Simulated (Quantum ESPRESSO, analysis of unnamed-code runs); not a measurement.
**Vibrations at H_i in MgB2C2 (Pnnm) from displaced atoms (Quantum ESPRESSO)**

The cell holds 61 atoms: 12 Mg, 24 B, 24 C and 1 H. Cell: a = 8.525 Å, b = 8.525 Å, c = 8.298 Å, α = 90.0°, β = 90.0°, γ = 65.6°. It derives from MgB2C2. Nearest the centre at fractional (0.770, 0.185, 0.168): H61 at 0.82 Å, C13 at 1.95 Å, B6 at 2.10 Å, C15 at 2.12 Å, B32 at 2.13 Å, B12 at 2.15 Å, C38 at 2.25 Å, C18 at 2.26 Å. The cell carries charge +1.

```yaml
method: Quantum ESPRESSO plane-wave DFT, PBEsol, GBRV 1.5 PBEsol potentials; relaxation of all atoms of a defect supercell at fixed charge in a uniform background (and 2 further levels or steps)
program: Quantum ESPRESSO 7.5 and analysis of the unnamed code runs 0.2.0
settings_of_one_run: cutoff 612.256 eV, 152 bands, valence Mg: 10.0, H: 1.0, C: 4.0, B: 3.0 e, potential kinds Mg: us, H: us, C: us, B: us
cost: 25 runs, 18 min in all on 4 MPI ranks of Arm Neoverse V1, shared host (the runs of this entry)
notes: The cell carries charge +1 in a uniform background. Limits: harmonic modes at zero temperature, one cell at the zone centre, and PBEsol’s own bond lengths, which move frequencies by a few per cent; hydrogen in a bridge or a short hydrogen bond is strongly anharmonic, and modes on the outer displaced atoms depend on the cut.
atoms_displaced: 4
highest_modes: 2500, 1035, 1009, 937 cm⁻¹
highest_mode_lies_on: H61, share 0.93
```

The highest mode lies at 2500 cm⁻¹, with a share of 0.93 on H61. In the relaxed cell the nearest neighbours of H61 are C13 at 1.16 Å, B10 at 1.98 Å and B30 at 1.98 Å.

[Logs are printed without paths, hosts, clocks, repeated set-up lines and the standing remarks that a program may print on its own settings, such as how far it seeks lower states.]

[Hosts, paths, dates, database ids (printed as entryN), source tags and the programs' standing remarks are cut or masked in the printed files.]
